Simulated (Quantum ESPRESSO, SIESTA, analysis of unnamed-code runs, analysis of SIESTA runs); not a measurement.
# Where Te_As puts its levels in AlAs (F-43m) (SIESTA), part 3 of 3

Question: at which Fermi levels does Te_As in AlAs (F-43m) change its charge? Model: a cell of 54 host atoms with 1 As taken out and 1 Te put in.

SIESTA 5.4.2; SIESTA numerical-orbital DFT, PBEsol, DZP basis, PseudoDojo 0.4.1 potentials converted to PSML; charged supercells in a uniform background, point-charge correction with alignment at far sites.

So far. Step 2 (Band edges): The gap at this level is 1.52 eV.

## Step 3: Relaxing each charge state (continued)

Level of this step: SIESTA numerical-orbital DFT, PBEsol, DZP basis, PseudoDojo 0.4.1 potentials converted to PSML; relaxation of all atoms of a defect supercell (SIESTA).

Electrostatic potential energy in the ac plane at fractional y = 0.417, through the centre, with atoms of As and Te within 0.45 Å of it. With pseudopotentials it is smooth inside the atoms' cores, unlike the true potential.

Ten even steps from '0' (-71 eV) to '9' (-1 eV), each cell a mean:
```
8899999988778999999987789999999877
8899999999888999999998888999999988
9999999999999999999999999999999999
8889999999988889999999988899999999
6435899999975346899999863368999998
6200379999984002689999851014899999
8620258998987411479999985102699999
8876578988888865689888888755789888
8899999998888999999987789999999877
8899999999888999999998888999999988
8999999999999999999999999999999999
8889999999987789999999987899999999
6435899999862126899999863368999998
6200379999962000489999861014899999
8520268999985100268999985102689999
8876578988898753478988888766789888
8899999988889998889988788999999877
8899999998888999999998888999999988
8999999999999999999999989999999999
8889999999988899999999988899999999
6435799999975347999999864468999999
7200379999984002689999861015899999
8620158999987301479999984102689999
8876578988888865689888888655789888
```
Columns run along a (12.1 Å; values clipped at the 3rd and 97th percentile), rows up along c (12.1 Å). Atoms in or near the plane, at fractional coordinates: As at (0.08, 0.08), As at (0.08, 0.42), As at (0.08, 0.75), As at (0.42, 0.08), Te at (0.42, 0.42), As at (0.42, 0.75), As at (0.75, 0.08), As at (0.75, 0.42), As at (0.75, 0.75).

The states that were run, at 2×2×2 shifted by half a step, on 1 MPI rank of Arm Neoverse V1, shared host:

| charge | moment (μB) | outcome | structures computed | largest displacement of a host atom from its site (Å) | lowest empty less highest filled level (eV) |
| --- | --- | --- | --- | --- | --- |
| +1 | 0 | converged | 7 | 0.23 | 1.84 |
| −1 | 0 | converged | 9 | 0.25 | 0.10 |
| 0 | 1 | converged | 8 | 0.24 | -0.16 |

At charge 0 filled and empty levels, counted over both spins and all k-points, touch or overlap: the last carrier shares a level or a band, or the held moment keeps an electron of one spin above an empty level of the other.

Against the host's sites the lattice moves most at charge −1 (0.25 Å); the smallest move among the states is 0.23 Å.

## Step 4: Corrections and levels

A charged cell interacts with its images and the background. The point-charge term, screened by the static dielectric constant, takes that out, and the potential far from the defect is aligned with the host's. Chemical potentials: Al (fcc), As (grey arsenic (A7)) and Te (trigonal tellurium), run alike.

By state, in eV; the first energy still holds the atoms taken out or put in:

| charge | moment (μB) | energy over the host, electrons at the valence top | point-charge term | potential shift at far sites | its spread | correction |
| --- | --- | --- | --- | --- | --- | --- |
| −1 | 0 | 37.205 | 0.153 | 0.070 | 0.020 | 0.083 |
| 0 | 1 | 35.407 | 0.000 | - | - | 0.000 |
| +1 | 0 | 33.623 | 0.153 | -0.009 | 0.008 | 0.144 |

Potentials at atomic sites for charge −1, some of the atoms; distances and the model charge refer to the site on which the defect was built:

| atom | distance from that site (Å) | potential less the host's (eV) | point-charge model (eV) |
| --- | --- | --- | --- |
| Al29 | 2.682 | -0.195 | 0.134 |
| As40 | 4.043 | -0.087 | 0.008 |
| As30 | 4.060 | -0.072 | 0.007 |
| As22 | 4.067 | -0.072 | 0.007 |
| Al51 | 4.734 | 0.001 | -0.023 |
| Al39 | 4.739 | -0.002 | -0.023 |
| As14 | 5.701 | -0.002 | -0.052 |
| Al3 | 6.200 | 0.023 | -0.043 |
| As48 | 6.967 | -0.003 | -0.052 |
| As20 | 6.974 | -0.001 | -0.052 |
| Al53 | 7.400 | 0.042 | -0.054 |

Over the charge states the far sites scatter by a standard deviation of up to 0.02 eV about the model once its mean shift is taken off, which is the uncertainty of the alignment.

Limit set by the element alone; other compounds of these elements are not counted. Chemical potentials from the elements' reference states: Al 0.00 eV, As -1.01 eV, Te 0.00 eV. Formation energies (Al-rich), with the Fermi level at the valence top and at the conduction bottom (gap 1.52 eV):

| charge | at valence top (eV) | at conduction bottom (eV) | correction included (eV) |
| --- | --- | --- | --- |
| +1 | -1.25 | 0.26 | 0.14 |
| 0 | 0.39 | 0.39 | 0.00 |
| −1 | 2.27 | 0.75 | 0.08 |

```csv
Fermi level (eV),lowest formation energy (eV)
0.00,-1.25
0.14,-1.12
0.28,-0.98
0.41,-0.84
0.55,-0.70
0.69,-0.57
0.83,-0.43
0.97,-0.29
1.10,-0.15
1.24,-0.01
1.38,0.12
1.52,0.26
```

Limit set by the element alone; other compounds of these elements are not counted. Chemical potentials from the elements' reference states: As 0.00 eV, Al -1.01 eV, Te 0.00 eV. Formation energies (As-rich), with the Fermi level at the valence top and at the conduction bottom (gap 1.52 eV):

| charge | at valence top (eV) | at conduction bottom (eV) | correction included (eV) |
| --- | --- | --- | --- |
| +1 | -0.25 | 1.27 | 0.14 |
| 0 | 1.39 | 1.39 | 0.00 |
| −1 | 3.27 | 1.76 | 0.08 |

```
Fermi level (eV)  lowest formation energy (eV)
            0.00                         -0.25
            0.14                         -0.11
            0.28                          0.03
            0.41                          0.17
            0.55                          0.30
            0.69                          0.44
            0.83                          0.58
            0.97                          0.72
            1.10                          0.86
            1.24                          1.00
            1.38                          1.13
            1.52                          1.27
```

So at this level: (+1/0) at 1.64 eV (1.78 without the correction) and (0/−1) at 1.88 eV (1.80 without the correction), in a gap of 1.52 eV. (+1/0) and (0/−1) lie outside the gap, so the charge beyond is not the lowest at any Fermi level in the gap, within the error of the correction. At charge 0, 18 % of the majority spin lies within 4 Å of the centre, against 15 % for an even spread, which points to a carrier spread as in a band; the levels next to it are then no levels of a bound state.

The charge transition levels (eV, zero at the valence-band top of the host):

|  | conduction bottom | valence top |
| --- | --- | --- |
| Te_As | 1.52 | 0.00 |

|  | level | energy (eV) |
| --- | --- | --- |
| Te_As | (+1/0) | 1.64 |
| Te_As | (0/−1) | 1.88 |

## Step 5: Summary of results

| Property | Result |
| --- | --- |
| gap of the host (SIESTA, PBEsol) | 1.52 eV |
| level (plus 1/0), SIESTA, PBEsol, DZP, 2×2×2 | 1.64 eV above the valence top, near a band edge before or after the correction |

In words: At the level trusted most (SIESTA, PBEsol, DZP, 2×2×2) no transition falls inside the gap of 1.52 eV: charge +1 is lowest across it. Of the charges placed (−1, 0 and +1), +1 is the lowest from 0.02 eV above the valence top to 0.02 eV below the conduction bottom, a gap of 1.52 eV. (+1/0) and (0/−1) reach a band edge before or after the correction; the carrier may then sit in a band, where the point-charge correction doesn't apply and the value depends on how these k-points fill the band, which is not corrected here. Only the charges −1, 0 and +1 were placed; others may be stable too. Compounds of Te with the host's elements are not counted; they lower the chemical potential of the dopant and raise these formation energies. The PseudoDojo potentials of Te have no f projector, which tends to make their oxides and halides too large. Keep in mind: PBEsol makes the gap too small and tends to spread out bound carriers; spin–orbit coupling, which can matter with heavy atoms, is left out.

[Logs are printed without paths, hosts, clocks, repeated set-up lines and the standing remarks that a program may print on its own settings, such as how far it seeks lower states.]

[Hosts, paths, dates, database ids (printed as entryN), source tags and the programs' standing remarks are cut or masked in the printed files.]

[For some hosts the program warned that the k-mesh of the response run may be too coarse for force constants and the static dielectric constant; such warnings are not shown here.]

[Charge tables in the logs are Mulliken or Hirshfeld populations, whose sizes and signs can differ; where basis functions stand at a vacancy, SIESTA counts their charge against the missing atom's valence.]

[In relaxation paths of CP2K, step 0 can be the structure after the first move, since the trajectory file begins there, and the last row can be the final structure solved once more.]

[This study's Quantum ESPRESSO runs used version 7.5.]
